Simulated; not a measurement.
# One crystal, many levels of theory: Te2Mo (layers cut from the bulk crystal), part 2 of 2

Aim: the gap of Te2Mo (layers cut from the bulk crystal) at several levels of theory on one structure, with the time that each takes.

Density functionals, hybrids and G0W0, plane waves, PAW. Known limits of the many-body steps: finite bands, screening cutoff and k mesh; no spin-orbit coupling in G0W0; screening cutoff under 40 eV in some runs.

So far. Step 4 (HSE06 on the 6×6×1 mesh): Over mesh and listed points the gap is 1.051 eV, from k = Γ to k = (0.200, 0.200, 0.000). The least direct gap found is 1.723 eV, at k = (0.333, 0.333, 0.000). On the 6×6×1 mesh alone the same run gives 1.172 eV, so that mesh misses an edge of HSE06: 1.172 − 1.051 = +0.121 eV. HSE06 against PBEsol: 1.051 − 0.648 = +0.403 eV, with the same mesh, files and cutoff, and both edges at the same k points.

In doubt: masses and optical values from hybrid runs of this build are listed as unsure (step 6), which bears on the screening that GW takes from such a start.

## (6) G0W0@HSE06, 6×6×1 mesh, 277 empty bands, screening to 42 eV, PAW set soft_1 files

This step: G0W0 on HSE06, plane waves, PAW; PAW set soft_1.

The input, input.yaml:

```yaml
crystal:
  lattice:
    - [3.4390311384, 0.0, 0.0]
    - [-1.7195155692, 2.9782883303, 0.0]
    - [0.0, 0.0, 43.8]
  atoms:
    - { symbol: Te, position: [0.3333333333, 0.6666666667, 0.3824154895] }
    - { symbol: Mo, position: [0.6666666667, 0.3333333333, 0.4238373024] }
    - { symbol: Te, position: [0.3333333333, 0.6666666667, 0.4653428773] }
    - { symbol: Te, position: [0.6666666667, 0.3333333333, 0.5346571227] }
    - { symbol: Mo, position: [0.3333333333, 0.6666666667, 0.5761626976] }
    - { symbol: Te, position: [0.6666666667, 0.3333333333, 0.6175845105] }
  periodic: [true, true, false]
kpoints:
  mp_grid: { grid: [6, 6, 1] }
hamiltonian:
  xc: hse06
  pseudopotentials: { kind: paw, paw: { folder: soft_1 } }
scf:
  occupations: { method: fixed }
gw:
  n_empty_bands: 277
  ecut_chi: 42
  qp_bands: [v2, c2]
  qp_kpoints: band_edges
  screening: { model: contour_deformation }
```

Started as:

```console
dft run input.yaml --threads 2 --pin off --max-ram 73728MiB --backend cuda --events-out ev --progress --plain --runs-dir out --devices 1 --max-vram 13GiB
```

Numbers of over 12 decimals in the logs are rounded to 6 here.

Output:

```text
GPUs: using 1 of 1 available (devices: 1).
[...]
GPU FFT provider: cuFFT
GPU libraries: cuBLAS 13.8.2, cuFFT 12.4.0, cuSOLVER 12.3.4
Crystal: 6 atoms, lattice volume = 448.618 Å³
Basis set: ecut = 420 eV, 8715 PW (Γ)
Bands: 56, of which v1, the nominal top of the filled ones, is band 46 counted from 1 (45 counted from 0)
Symmetry: 12 space group operations
[...]
k-points: 7 of 36
[...]
1    47     -2.4854   -12.5275    -3.3004   -16.3839  0.7554    -1.9202    -1.9295  root
     1    48     -2.3635   -12.5364    -3.3353   -16.4425  0.7535    -1.7829    -1.7928  root
[...]
6    45     -5.2986   -17.6900     0.7484   -17.4489  0.7459    -4.7952    -4.7914  root
     6    46     -5.0519   -18.1605     0.6371   -18.0948  0.7465    -4.4848    -4.4805  root
     6    47     -3.3285   -15.1173    -3.4026   -19.2419  0.7409    -2.5939    -2.6064  root
     6    48     -3.3285   -15.1173    -3.4026   -19.2419  0.7409    -2.5939    -2.6064  root
[key lines of the parts left out:]
Free energy (F): -37855.407859 eV
Fermi energy:    -4.829064 eV
```

It took 64 s on 1 × NVIDIA H100 80GB HBM3 (shared by 6 runs) with 2 threads of AMD EPYC 7R13 (Zen 3), shared host; peak memory 2.6 GiB.

Numbers from this step:

* bands summed: 323
* plane waves in the screening matrix: 257
* G0W0 gap over the corrected points: 1.226 eV
* k of the valence top: 0, 0, 0
* k of the conduction bottom: 0.1667, 0.1667, 0
* starting gap on the mesh: 1.172 eV
* Z at the valence top: 0.7670
* Z at the conduction bottom: 0.7631
* least direct G0W0 gap over the corrected points: 1.874 eV

Over all 7 irreducible mesh points the G0W0 gap is 1.226 eV, from k = Γ to k = (0.167, 0.167, 0.000). The HSE06 gap of this run on the mesh is 1.172 eV. The two states that bound the G0W0 gap lie that far apart at the start, so the correction of the gap is 1.226 − 1.172 = +0.054 eV. G0W0@HSE06 against G0W0@PBEsol with 642 bands: 1.226 − 1.100 = +0.126 eV. The runs also differ in empty bands (596 and 277) and screening cutoff (eV) (70.0 and 42), so how much of this comes from the start alone is not known.

## (7) Gap and time by level

Each gap is the least one over the points named; times are wall times on shared hosts, not benchmarks. A G0W0 time includes the run's own self-consistent start. Runs with listed points see these and the mesh alone, so an edge that moves elsewhere is missed. Rows marked * are further runs, not shown as steps, whose inputs differ from the G0W0 step on the same start in the columns given; solver thresholds can differ too.

| level | mesh | files, cutoff | bands summed, screening | points | gap (eV) | valence top | conduction bottom | least direct gap (eV) | time |
| --- | --- | --- | --- | --- | --- | --- | --- | --- | --- |
| PBEsol | 6×6×1 | soft_1 PAW, 420 eV | - | mesh and path | 0.648 | Γ | (0.200, 0.200, 0.000) | 1.260 | 8.2 s |
| PBEsol+SOC | 6×6×1 | soft_1 PAW, 420 eV | - | mesh and listed points | 0.657 | Γ | (0.200, 0.200, 0.000) | 1.190 | 7.8 s |
| HSE06 | 6×6×1 | soft_1 PAW, 420 eV | - | mesh and listed points | 1.051 | Γ | (0.200, 0.200, 0.000) | 1.723 | 34 s |
| G0W0@PBEsol* | 6×6×1 | soft_1 PAW, 420 eV | 284, 38 eV | all 7 irreducible mesh points | 1.029 | Γ | (0.167, 0.167, 0.000) | 1.660 | 21 s |
| G0W0@PBEsol | 6×6×1 | soft_1 PAW, 420 eV | 642, 70 eV | all 7 irreducible mesh points | 1.100 | Γ | (0.167, 0.167, 0.000) | 1.657 | 47 s |
| G0W0@HSE06 | 6×6×1 | soft_1 PAW, 420 eV | 323, 42 eV | all 7 irreducible mesh points | 1.226 | Γ | (0.167, 0.167, 0.000) | 1.874 | 64 s |

## (8) What came out

| Quantity | Value |
| --- | --- |
| PBEsol, over mesh and path | 0.648 eV |
| PBEsol+SOC, over mesh and listed points | 0.657 eV |
| HSE06, over mesh and listed points | 1.051 eV |
| G0W0@PBEsol (642 bands, 6×6×1), over all 7 irreducible mesh points | 1.100 eV |
| G0W0@HSE06, over all 7 irreducible mesh points | 1.226 eV |
| known limits | finite bands, screening cutoff and k mesh; no spin-orbit coupling in G0W0; screening cutoff under 40 eV in some runs |

**Reading.** The rows run from 0.648 eV (PBEsol) to 1.226 eV (G0W0@HSE06). They differ in bands and screening cutoff of G0W0 and the points over which the gap was sought as well as in level, so only pairs that share these are like for like. PBEsol+SOC against PBEsol: 0.657 − 0.648 = +0.009 eV, with the same mesh, set of files (read in its fully relativistic form for the spin-orbit run) and cutoff, and both edges at the same k points. The spin-orbit run sees mesh and listed points alone, so its gap is an upper bound: the coupling can move an edge off these points, and the change over the zone, its sign included where it is small, is not known. HSE06 against PBEsol: 1.051 − 0.648 = +0.403 eV, with the same mesh, files and cutoff, and both edges at the same k points. G0W0@PBEsol (642 bands, 6×6×1) moves the gap of its own start on the mesh by 1.100 − 0.754 = +0.346 eV, between the same two levels. Over mesh and path, PBEsol puts the conduction bottom at k = (0.200, 0.200, 0.000), where no G0W0 correction was computed. The G0W0 gap over the whole zone is therefore not known from this run; at its settings it can only be equal to or under the 1.100 eV found, and no correction is carried over from another point. For the start itself the gap is 0.648 eV over mesh and path and 0.754 eV on the mesh of the G0W0 run. G0W0@HSE06 moves the gap of its own start on the mesh by 1.226 − 1.172 = +0.054 eV, between the same two levels. Over mesh and listed points, HSE06 puts the conduction bottom at k = (0.200, 0.200, 0.000), where no G0W0 correction was computed. The G0W0 gap over the whole zone is therefore not known from this run; at its settings it can only be equal to or under the 1.226 eV found, and no correction is carried over from another point. For the start itself the gap is 1.051 eV over mesh and listed points and 1.172 eV on the mesh of the G0W0 run. What spin-orbit coupling does to the G0W0 levels was not computed, so no sum with the G0W0 gap is formed. For G0W0@PBEsol: from 284 bands and 38 eV to 642 bands and 70 eV the gap moves by 1.100 − 1.029 = +0.071 eV; bands and screening cutoff rise together, so their parts are not told apart. Two runs can't test a law of convergence, so the limit is not known. The other G0W0 rows are shown at one basis each (323 bands), so their distance from the limit is not known here. The G0W0 runs are scalar-relativistic. No pair of G0W0 runs that differ in the mesh alone is shown (6×6×1 is a supercell whose nearest images lie 21 Å apart), so the error from the mesh is not known here. G0W0 is shown with one set of atomic data (soft_1 PAW), so the error from the files is not known here. A screening cutoff under 40 eV is crude: G0W0@PBEsol with 284 bands at 38 eV.

[Paths, hosts, dates, memory and timing lines, banners, echoed tables and standing remarks are left out of the program output.]

[Logs are printed without paths, hosts, clocks, repeated set-up lines and the standing remarks that a program may print on its own settings, such as how far it seeks lower states.]

[Runs of the session that timed out or met a known fault of the program may be left out.]

[Cells called generated may have been cut or substituted from an entry of the Crystallography Open Database or the Materials Project.]

[Hosts, paths, dates, database ids (printed as entryN), source tags and the programs' standing remarks are cut or masked in the printed files.]
